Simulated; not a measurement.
# Ge (Fd-3m, 2 atoms in the cell): phonons up a ladder of methods, part 2 of 2

Wanted: the same phonon run on Ge (Fd-3m, 2 atoms in the cell) at several levels of theory.

DFT PBEsol, scalar-relativistic, plane waves, PAW; PAW set soft_1 (the session's first sound run).

So far, highest optical mode at the zone centre (no LO-TO term) (cm⁻¹): step 4 (phonons at this level, cutoff 420 eV, occupations …, PBEsol, PAW; PAW set soft_1) 284; step 6 (LDA, PAW; PAW set soft_1, cell volume -2.8 %) 289; step 8 (PBE, PAW; PAW set soft_1, cell volume +4.6 %) 272.

In doubt: the program warns that the response may not be converged on this k-mesh (step 12), which bears on the force constants and all frequencies.

**10. Phonons at this level, cutoff 420 eV, occupations Methfessel-Paxton (run 4)**

File input.yaml:

```yaml
crystal:
  lattice:
    - [0.0, 2.8500405896, 2.8500405896]
    - [2.8500405896, 0.0, 2.8500405896]
    - [2.8500405896, 2.8500405896, 0.0]
  atoms:
    - { symbol: Ge, position: [0.0, 0.0, 0.0] }
    - { symbol: Ge, position: [0.25, 0.25, 0.25] }
kpoints:
  mp_grid: { grid: [16, 16, 16] }
hamiltonian:
  xc: pbe
  dispersion: d3bj
  pseudopotentials: { kind: paw, paw: { folder: soft_1 } }
scf:
  occupations: { method: methfessel_paxton, width: 0.2 }
output:
  eigenvalues: true
phonons:
  method: dfpt
```

The run is started by

```bash
> dft run input.yaml --threads 4 --pin off --max-ram 16384MiB --backend cpu --events-out ev --progress --plain --runs-dir out
```

Run time: 16 s. Hardware: 4 threads of Arm Neoverse V1, shared host; peak memory 1.2 GiB.

The highest optical mode at the zone centre (no LO-TO term) is 283.9 cm⁻¹, +0.3 cm⁻¹ against the base run, at a volume +1.3 % from the base.

**11. Relaxation at the next level, cutoff 500 eV, level r2SCAN, PAW; PAW set soft 1**

The meta-GGA r2SCAN uses the kinetic energy density and often gives cells nearer experiment than a GGA. The cell is relaxed at this level first, starting from the base cell; the level goes from PBEsol, PAW; PAW set soft_1 to r2SCAN, PAW; PAW set soft_1, with a cutoff of 500 eV.

This step: DFT r2SCAN, scalar-relativistic, plane waves, PAW; PAW set soft_1.

File input.yaml:

```yaml
crystal:
  lattice:
    - [0.0, 2.8378630022, 2.8378630022]
    - [2.8378630022, 0.0, 2.8378630022]
    - [2.8378630022, 2.8378630022, 0.0]
  atoms:
    - { symbol: Ge, position: [0.0, 0.0, 0.0] }
    - { symbol: Ge, position: [0.25, 0.25, 0.25] }
kpoints:
  mp_grid: { grid: [16, 16, 16] }
hamiltonian:
  xc: r2scan
  pseudopotentials: { kind: paw, paw: { folder: soft_1 } }
scf:
  occupations: { method: methfessel_paxton, width: 0.2 }
output:
  forces: true
  stress: true
  eigenvalues: true
relax:
  adjacent_minimum: "off"
  f_tol: 0.001
  max_steps: 60
  cell: { stress_tol: 0.01 }
```

The job ended after 17 s (4 threads; peak memory 0.62 GiB).

Little changed from the start: no atom moved by 0.005 Å and no cell edge by 0.1 %.

The volume is 22.83 Å³/atom, -0.1 % against the base level.

**12. Phonons at this level, cutoff 500 eV, occupations fixed**

input.yaml, the sections that differ from step 11:

```yaml
crystal:
  lattice:
    - [0.0, 2.8368555983, 2.8368555983]
    - [2.8368555983, 0.0, 2.8368555983]
    - [2.8368555983, 2.8368555983, 0.0]
  atoms:
    - { symbol: Ge, position: [0.0, 0.0, 0.0] }
    - { symbol: Ge, position: [0.25, 0.25, 0.25] }
scf:
  occupations: { method: fixed }
output:
  eigenvalues: true
phonons:
  method: dfpt
  dielectric: true
  rigid_motions: translations
# kpoints, hamiltonian: as in step 11
# relax: removed
```

Wall time 3.9 min (4 threads); peak memory 3.5 GiB.

The highest optical mode at the zone centre (no LO-TO term) is 296.1 cm⁻¹, +12.5 cm⁻¹ against the base run, at a volume -0.1 % from the base.

The log warns of the k mesh: “the force constants stand on the 16×16×16 k-mesh, whose period is 9.08 times the interband length at k = (0.0000, 0.0000, 0.0000), direct gap 0.360 eV, under 14: take them and everything formed from them as unconverged”.

**13. Comparing the runs**

Times are for 4 threads of Arm Neoverse V1, shared host. The runs compared:

| no. | level | highest optical mode at the zone centre (no LO-TO term) (cm⁻¹) | volume per atom (Å³) | time | memory (GiB) |
| --- | --- | --- | --- | --- | --- |
| 1 | PBEsol, PAW; PAW set soft_1 | 283.6 | 22.85 | 16 s | 1.2 |
| 2 | LDA, PAW; PAW set soft_1 | 289.4 | 22.21 | 16 s | 1.1 |
| 3 | PBE, PAW; PAW set soft_1 | 272.0 | 23.91 | 17 s | 1.2 |
| 4 | PBE+D3(BJ), PAW; PAW set soft_1 | 283.9 | 23.15 | 16 s | 1.2 |
| 5 | r2SCAN, PAW; PAW set soft_1 | 296.1 | 22.83 | 3.9 min | 3.5 |

**14. The ladder**

All rungs together, with their cost.

Cost is the CPU time of the rung's last relaxation and its phonon run, which differ in method or in what they compute, so the costs are not like for like. Ladder, by row:

| level | volume (Å³/atom) | gap on mesh (eV) | highest optical mode at Γ (cm⁻¹) | lowest solved mode, acoustic zeros apart (cm⁻¹) | highest frequency (cm⁻¹) | zero-point energy (eV/cell) | mean ε∞ | core-minutes |
| --- | --- | --- | --- | --- | --- | --- | --- | --- |
| PBEsol, PAW; PAW set soft_1 | 22.86 | 0 | 283.6 | 283.6 | – | – | – | 1.3 |
| LDA, PAW; PAW set soft_1 | 22.21 | 0 | 289.4 | 289.4 | – | – | – | 1.5 |
| PBE, PAW; PAW set soft_1 | 23.91 | 0 | 272 | 272 | – | – | – | 1.6 |
| PBE+D3(BJ), PAW; PAW set soft_1 | 23.15 | 0 | 283.9 | 283.9 | – | – | – | 1.5 |
| r2SCAN, PAW; PAW set soft_1 | 22.83 | 0.36 | 296.1 | 296.1 | – | – | 17.52 | 16.2 |

**15. Outcome**

```json
{
  "highest optical mode at the zone centre (no LO-TO term), PBEsol, PAW; PAW set soft_1": "284 cm⁻¹",
  "highest optical mode at the zone centre (no LO-TO term), LDA, PAW; PAW set soft_1": "289 cm⁻¹",
  "highest optical mode at the zone centre (no LO-TO term), PBE, PAW; PAW set soft_1": "272 cm⁻¹",
  "highest optical mode at the zone centre (no LO-TO term), PBE+D3(BJ), PAW; PAW set soft_1": "284 cm⁻¹",
  "highest optical mode at the zone centre (no LO-TO term), r2SCAN, PAW; PAW set soft_1": "296 cm⁻¹"
}
```

Across the rungs the highest optical mode at the zone centre (no LO-TO term) spans 272 cm⁻¹ (PBE, PAW; PAW set soft_1) to 296 cm⁻¹ (r2SCAN, PAW; PAW set soft_1), a spread of 8.5 % of the base value, while the cell spans 22.21 (LDA, PAW; PAW set soft_1) to 23.91 Å³/atom (PBE, PAW; PAW set soft_1). The phonon runs cost from 58 s (LDA, PAW; PAW set soft_1) to 15 min (r2SCAN, PAW; PAW set soft_1) of CPU time. The rungs differ in method, mesh or in what they compute (field response, Raman tensors), so these times are not like for like. The gap on the mesh is under 0.05 eV for PBEsol, PAW; PAW set soft_1, LDA, PAW; PAW set soft_1, PBE, PAW; PAW set soft_1 and PBE+D3(BJ), PAW; PAW set soft_1 and larger for the other rungs. With the field response the log warns that the k mesh is coarse for the force constants too, so the frequencies may not be converged. Where the functional closes the gap at Γ, the partly filled states at that one point of a Γ-centred mesh soften the zone-centre modes by up to a few per cent. With no gap, or one that is small against the smearing, the frequencies hang on the k mesh and the smearing, most of all near Kohn anomalies. The PAW files were made for PBE and serve the other functionals too. In the phonons the program treats the change of the C6 weights of the dispersion term with coordination only in part. These are harmonic frequencies at zero temperature: anharmonic shifts, linewidths and thermal expansion are left out.

[Logs are printed without paths, hosts, clocks, repeated set-up lines and the standing remarks that a program may print on its own settings, such as how far it seeks lower states.]

[Hosts, paths, dates, database ids (printed as entryN), source tags and the programs' standing remarks are cut or masked in the printed files.]
